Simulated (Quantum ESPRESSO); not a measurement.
# The valence band of MnSb as photoemission sees it, part 7 of 19

What would valence photoemission of MnSb look like, and what sets its shape?

Quantum ESPRESSO 7.5; DFT, PBE, plane waves, ultrasoft GBRV pseudopotentials, scalar-relativistic (the session's first sound run).

So far. Step 5 (The base run: bands): Of the bands kept, 7 cross the Fermi level on this path, both spins counted. Step 6 (With spin–orbit coupling: self-consistent run): The run ends at a pressure of -2.07 GPa.

The database entry behind the starting cell differs from later determinations by our own check (a about 0.5 % long), so it need not match the best structure at ambient conditions.

### 9. Antiparallel moments: levels for the DOS

The levels for the density of states are solved on the fixed potential, without another SCF cycle.

Contents of nscf.in:

```
&control
  calculation = 'nscf'
  prefix = 'pes'
  outdir = './tmp'
  pseudo_dir = './pp'
  verbosity = 'high'
/
&system
  ibrav = 0
  nat = 4
  ntyp = 3
  ecutwfc = 40.0
  ecutrho = 200.0
  occupations = 'smearing'
  nbnd = 44
  smearing = 'fd'
  degauss = 0.00367
  nspin = 2
  starting_magnetization(2) = 0.267
  starting_magnetization(3) = -0.267
/
&electrons
  conv_thr = 2.4e-08
  mixing_beta = 0.3
  electron_maxstep = 120
  diago_full_acc = .true.
/
ATOMIC_SPECIES
Sb 121.7600 sb_pbe_v1.4.uspp.F.UPF
Mn 54.9380 mn_pbe_v1.5.uspp.F.UPF
Mn1 54.9380 mn_pbe_v1.5.uspp.F.UPF
CELL_PARAMETERS angstrom
 4.150000000 0.000000000 0.000000000
 -2.075000000 3.594005426 0.000000000
 0.000000000 0.000000000 5.780000000
ATOMIC_POSITIONS crystal
Sb 0.666666667 0.333333333 0.750000000
Sb 0.333333333 0.666666667 0.250000000
Mn 0.000000000 0.000000000 0.500000000
Mn1 0.000000000 0.000000000 0.000000000
K_POINTS automatic
18 18 10 0 0 0
```

The run is started by

```bash
OMP_NUM_THREADS=1 mpirun -n 4 pw.x -nk 4 -in nscf.in > nscf.out
```

The log of the run:

```text
[banner, memory and clock lines left out]
Program PWSCF v.7.5 starts

          URL

     Atomic positions and unit cell read from directory:
     ./tmp/pes.save/

     Message from routine setup:
     using ibrav=0 with symmetry is DISCOURAGED, use correct ibrav instead

     G-vector sticks info

     bravais-lattice index     =            0
     lattice parameter (alat)  =       7.8424  a.u.
     unit-cell volume          =     581.7699 (a.u.)^3
     number of atoms/cell      =            4
     number of atomic types    =            3
     number of electrons       =        60.00
     number of Kohn-Sham states=           44
     kinetic-energy cutoff     =      40.0000  Ry
     charge density cutoff     =     200.0000  Ry
     Exchange-correlation=  SLA  PW   PBX  PBC
                           (   1   4   3   4   0   0   0)

     celldm(1)=   7.842363  celldm(2)=   0.000000  celldm(3)=   0.000000
     celldm(4)=   0.000000  celldm(5)=   0.000000  celldm(6)=   0.000000

     crystal axes: (cart. coord. in units of alat)
               a(1) = (   1.000000   0.000000   0.000000 )
               a(2) = (  -0.500000   0.866025   0.000000 )
               a(3) = (   0.000000   0.000000   1.392771 )

     reciprocal axes: (cart. coord. in units 2 pi/alat)
               b(1) = (  1.000000  0.577350 -0.000000 )
               b(2) = (  0.000000  1.154701  0.000000 )
               b(3) = (  0.000000 -0.000000  0.717993 )

     PseudoPot. # 1 for Sb read from file:
     ./pp/sb_pbe_v1.4.uspp.F.UPF
     Pseudo is Ultrasoft + core correction, Zval = 15.0
     Generated by new atomic code, or converted to UPF format
     Using radial grid of  891 points,  6 beta functions with:
                l(1) =   0
                l(2) =   0
                l(3) =   1
                l(4) =   1
                l(5) =   2
                l(6) =   2
     Q(r) pseudized with  8 coefficients,  rinner =    1.350   1.350   1.350
                                                       1.350   1.350

     PseudoPot. # 2 for Mn read from file:
     ./pp/mn_pbe_v1.5.uspp.F.UPF
     Pseudo is Ultrasoft + core correction, Zval = 15.0
     Generated by new atomic code, or converted to UPF format
     Using radial grid of  859 points,  6 beta functions with:
                l(1) =   0
                l(2) =   0
                l(3) =   1
                l(4) =   1
                l(5) =   2
                l(6) =   2
     Q(r) pseudized with  8 coefficients,  rinner =    0.950   0.950   0.950
                                                       0.950   0.950

     PseudoPot. # 3 for Mn read from file:
     ./pp/mn_pbe_v1.5.uspp.F.UPF
     Pseudo is Ultrasoft + core correction, Zval = 15.0
     Generated by new atomic code, or converted to UPF format
     Using radial grid of  859 points,  6 beta functions with:
                l(1) =   0
                l(2) =   0
                l(3) =   1
                l(4) =   1
                l(5) =   2
                l(6) =   2
     Q(r) pseudized with  8 coefficients,  rinner =    0.950   0.950   0.950
                                                       0.950   0.950

     atomic species   valence    mass     pseudopotential
     Sb               15.00   121.76000     Sb( 1.00)
     Mn               15.00    54.93800     Mn( 1.00)
     Mn1              15.00    54.93800     Mn( 1.00)

     Starting magnetic structure
     atomic species   magnetization
     Sb              0.000
     Mn              0.267
     Mn1            -0.267

     12 Sym. Ops., with inversion, found

                                    s                        frac. trans.

      isym =  1     identity

 cryst.   s( 1) = (     1          0          0      )
                  (     0          1          0      )
                  (     0          0          1      )

 cart.    s( 1) = (  1.0000000  0.0000000  0.0000000 )
                  (  0.0000000  1.0000000  0.0000000 )
                  (  0.0000000  0.0000000  1.0000000 )

      isym =  2     180 deg rotation - cart. axis [1,0,0]

 cryst.   s( 2) = (     1          0          0      )
                  (    -1         -1          0      )
                  (     0          0         -1      )

 cart.    s( 2) = (  1.0000000 -0.0000000  0.0000000 )
                  (  0.0000000 -1.0000000  0.0000000 )
                  (  0.0000000  0.0000000 -1.0000000 )

      isym =  3     120 deg rotation - cryst. axis [0,0,1]

 cryst.   s( 3) = (     0          1          0      )
                  (    -1         -1          0      )
                  (     0          0          1      )

 cart.    s( 3) = ( -0.5000000 -0.8660254  0.0000000 )
                  (  0.8660254 -0.5000000  0.0000000 )
                  (  0.0000000  0.0000000  1.0000000 )

      isym =  4     120 deg rotation - cryst. axis [0,0,-1]

 cryst.   s( 4) = (    -1         -1          0      )
                  (     1          0          0      )
                  (     0          0          1      )

 cart.    s( 4) = ( -0.5000000  0.8660254  0.0000000 )
                  ( -0.8660254 -0.5000000  0.0000000 )
                  (  0.0000000  0.0000000  1.0000000 )

      isym =  5     180 deg rotation - cryst. axis [0,1,0]

 cryst.   s( 5) = (    -1         -1          0      )
[...]
cart.    s( 5) = ( -0.5000000 -0.8660254  0.0000000 )
[...]
isym =  6     180 deg rotation - cryst. axis [1,1,0]

 cryst.   s( 6) = (     0          1          0      )
[...]
cart.    s( 6) = ( -0.5000000  0.8660254  0.0000000 )
[...]
isym =  7     inversion

 cryst.   s( 7) = (    -1          0          0      )
[...]
cart.    s( 7) = ( -1.0000000 -0.0000000  0.0000000 )
[...]
isym =  8     inv. 180 deg rotation - cart. axis [1,0,0]

 cryst.   s( 8) = (    -1          0          0      )
[...]
cart.    s( 8) = ( -1.0000000  0.0000000  0.0000000 )
[...]
isym =  9     inv. 120 deg rotation - cryst. axis [0,0,1]

 cryst.   s( 9) = (     0         -1          0      )
[...]
cart.    s( 9) = (  0.5000000  0.8660254  0.0000000 )
[...]
isym = 10     inv. 120 deg rotation - cryst. axis [0,0,-1]

 cryst.   s(10) = (     1          1          0      )
[...]
cart.    s(10) = (  0.5000000 -0.8660254  0.0000000 )
[...]
isym = 11     inv. 180 deg rotation - cryst. axis [0,1,0]

 cryst.   s(11) = (     1          1          0      )
                  (     0         -1          0      )
                  (     0          0          1      )

[...]
Computing kpt #:   163  of   165 on this pool

     Computing kpt #:   164  of   165 on this pool

     Computing kpt #:   165  of   165 on this pool

     ethr =  4.00E-11,  avg # of iterations = 32.1

     End of band structure calculation

 ------ SPIN UP ------------

          k = 0.0000 0.0000 0.0000 (  2499 PWs)   bands (ev):

   -69.0141 -65.2552 -37.7702 -37.7702 -37.7431 -34.0927 -34.0850 -34.0850
   -16.7592 -16.7592 -16.7494 -16.7477 -16.7366 -16.7366 -16.7102 -16.7102
   -16.7088 -16.7088   0.5994   3.4935   6.7314   8.6716   8.6716   9.4610
     9.5207   9.5207  11.3202  11.3202  12.6373  12.6373  12.8967  12.8967
    13.5635  14.6265  15.1948  15.3382  15.3382  16.9554  17.8711  17.8711
    19.9488  19.9488  20.3727  21.2168

     occupation numbers
     1.0000   1.0000   1.0000   1.0000   1.0000   1.0000   1.0000   1.0000
     1.0000   1.0000   1.0000   1.0000   1.0000   1.0000   1.0000   1.0000
     1.0000   1.0000   1.0000   1.0000   1.0000   1.0000   1.0000   1.0000
     1.0000   1.0000   1.0000   1.0000   0.0000   0.0000   0.0000   0.0000
     0.0000   0.0000   0.0000   0.0000   0.0000   0.0000   0.0000   0.0000
     0.0000   0.0000   0.0000   0.0000

          k = 0.0000 0.0000 0.0718 (  2506 PWs)   bands (ev):

   -69.0141 -65.2552 -37.7702 -37.7702 -37.7431 -34.0928 -34.0850 -34.0850
   -16.7587 -16.7587 -16.7493 -16.7477 -16.7373 -16.7373 -16.7100 -16.7100
   -16.7087 -16.7087   0.6411   3.3330   6.9430   8.6897   8.6897   9.4862
     9.5249   9.5249  11.2192  11.2192  12.6633  12.6633  12.9840  12.9840
    13.4577  14.3452  15.3029  15.3161  15.3161  17.1407  17.8575  17.8575
    19.6876  19.6876  20.2598  21.3713

     occupation numbers
     1.0000   1.0000   1.0000   1.0000   1.0000   1.0000   1.0000   1.0000
[...]
0.0000   0.0000   0.0000   0.0000

          k = 0.0000 0.0000 0.1436 (  2476 PWs)   bands (ev):

[...]
19.1809  19.1809  19.9814  20.7483

     occupation numbers
[...]
0.0000   0.0000   0.0000   0.0000

          k = 0.0000 0.0000 0.2154 (  2470 PWs)   bands (ev):

[...]
18.6835  18.6835  19.5477  20.0658

     occupation numbers
[...]
0.0000   0.0000   0.0000   0.0000

          k = 0.0000 0.0000 0.2872 (  2452 PWs)   bands (ev):

[...]
18.2860  18.2860  19.1137  19.7861

     occupation numbers
[...]
0.0000   0.0000   0.0000   0.0000

          k = 0.0000 0.0000-0.3590 (  2422 PWs)   bands (ev):

[...]
18.0434  18.0434  18.9758  19.7054

     occupation numbers
[...]
0.0000   0.0000   0.0000   0.0000

          k = 0.0000 0.0642 0.0000 (  2487 PWs)   bands (ev):

[...]
19.5804  19.7530  20.0770  21.4157

     occupation numbers
[...]
0.0000   0.0000   0.0000   0.0000

          k = 0.0000 0.0642 0.0718 (  2490 PWs)   bands (ev):

[...]
19.2056  19.6607  20.2461  21.3991

     occupation numbers
[...]
0.0000   0.0000   0.0000   0.0000

          k = 0.0000 0.0642 0.1436 (  2483 PWs)   bands (ev):

[...]
occupation numbers
[...]
k = 0.0000 0.0642 0.2154 (  2467 PWs)   bands (ev):

[...]
occupation numbers
[...]
k = 0.0000 0.0642 0.2872 (  2459 PWs)   bands (ev):

[...]
occupation numbers
[...]
k = 0.0000 0.0642-0.3590 (  2450 PWs)   bands (ev):

[...]
occupation numbers
[...]
k = 0.0000 0.1283 0.0000 (  2481 PWs)   bands (ev):

[...]
occupation numbers
[...]
k = 0.0000 0.1283 0.0718 (  2484 PWs)   bands (ev):

[...]
occupation numbers
[...]
k = 0.0000 0.1283 0.1436 (  2477 PWs)   bands (ev):

[...]
occupation numbers
[...]
k = 0.0000 0.1283 0.2154 (  2473 PWs)   bands (ev):

[...]
occupation numbers
[...]
k = 0.0000 0.1283 0.2872 (  2461 PWs)   bands (ev):

[...]
k = 0.0000 0.1283-0.3590 (  2456 PWs)   bands (ev):

[...]
k = 0.0000 0.1925 0.0000 (  2480 PWs)   bands (ev):

[...]
k = 0.0000 0.1925 0.0718 (  2475 PWs)   bands (ev):

[...]
k = 0.0000 0.1925 0.1436 (  2480 PWs)   bands (ev):

[...]
k = 0.0000 0.1925 0.2154 (  2473 PWs)   bands (ev):

[...]
occupat
[... cut ...]
  1.0000   1.0000   1.0000
[...]
k = 0.0000 0.0642-0.0718 (  2490 PWs)   bands (ev):

[...]
k = 0.0000 0.0642-0.1436 (  2483 PWs)   bands (ev):

[...]
k = 0.0000 0.0642-0.2154 (  2467 PWs)   bands (ev):

[...]
k = 0.0000 0.0642-0.2872 (  2459 PWs)   bands (ev):

[...]
k = 0.0000 0.1283-0.0718 (  2484 PWs)   bands (ev):

[...]
k = 0.0000 0.1283-0.1436 (  2477 PWs)   bands (ev):

[...]
k = 0.0000 0.1283-0.2154 (  2473 PWs)   bands (ev):

[...]
k = 0.0000 0.1283-0.2872 (  2461 PWs)   bands (ev):

[...]
k = 0.0000 0.1925-0.0718 (  2475 PWs)   bands (ev):

[...]
k = 0.0000 0.1925-0.1436 (  2480 PWs)   bands (ev):

[...]
k = 0.0000 0.1925-0.2154 (  2473 PWs)   bands (ev):

[...]
k = 0.0000 0.1925-0.2872 (  2478 PWs)   bands (ev):

[...]
k = 0.0000 0.2566-0.0718 (  2482 PWs)   bands (ev):

[...]
k = 0.0000 0.2566-0.1436 (  2482 PWs)   bands (ev):

[...]
occupation numbers
[...]
k = 0.0000 0.2566-0.2154 (  2472 PWs)   bands (ev):

[...]
occupation numbers
[...]
k = 0.0000 0.2566-0.2872 (  2482 PWs)   bands (ev):

[...]
occupation numbers
[...]
k = 0.0000 0.3208-0.0718 (  2487 PWs)   bands (ev):

[...]
occupation numbers
[...]
k = 0.0000 0.3208-0.1436 (  2482 PWs)   bands (ev):

[...]
19.5841  20.6341  20.8141  21.6166

     occupation numbers
[...]
0.0000   0.0000   0.0000   0.0000

          k = 0.0000 0.3208-0.2154 (  2485 PWs)   bands (ev):

[...]
19.5238  20.8284  21.1466  21.5690

     occupation numbers
[...]
0.0000   0.0000   0.0000   0.0000

          k = 0.0000 0.3208-0.2872 (  2487 PWs)   bands (ev):

[...]
19.6977  20.7447  20.9753  21.7581

     occupation numbers
[...]
0.0000   0.0000   0.0000   0.0000

          k = 0.0000 0.3849-0.0718 (  2473 PWs)   bands (ev):

[...]
20.5218  21.1813  21.3100  22.8553

     occupation numbers
[...]
1.0000   1.0000   1.0000   1.0000   1.0000   1.0000   1.0000   1.0000
     1.0000   1.0000   1.0000   1.0000   1.0000   1.0000   1.0000   1.0000
     1.0000   1.0000   1.0000   1.0000   1.0000   0.3493   0.0009   0.0000
     0.0000   0.0000   0.0000   0.0000   0.0000   0.0000   0.0000   0.0000
     0.0000   0.0000   0.0000   0.0000

          k = 0.0000 0.3849-0.1436 (  2479 PWs)   bands (ev):

   -69.0128 -65.2565 -37.7699 -37.7692 -37.7417 -34.0941 -34.0874 -34.0865
   -16.7580 -16.7574 -16.7501 -16.7440 -16.7409 -16.7386 -16.7099 -16.7073
   -16.7045 -16.7031   1.8112   3.1815   7.3776   8.1687   8.9406   9.0225
     9.4362   9.4816   9.8564  10.1310  10.3506  12.3200  12.6135  13.047
```

The job ended after 2.6 min (4 MPI ranks of Arm Neoverse V2, shared host; 10 min of CPU time).

This step gave:

* Fermi energy: 12.10 eV

(Part 7 of 19 ends here.)

[Logs are printed without paths, hosts, clocks, repeated set-up lines and the standing remarks that a program may print on its own settings, such as how far it seeks lower states.]

[Hosts, paths, dates, database ids (printed as entryN), source tags and the programs' standing remarks are cut or masked in the printed files.]

[Maps of the electrostatic potential energy from the unnamed code leave out the sawtooth potential of an applied field or a dipole correction, so their vacuum need not be flat; work functions include it.]

[Peak lists hold at most the 14 tallest peaks of each spectrum; further lines can be left out.]
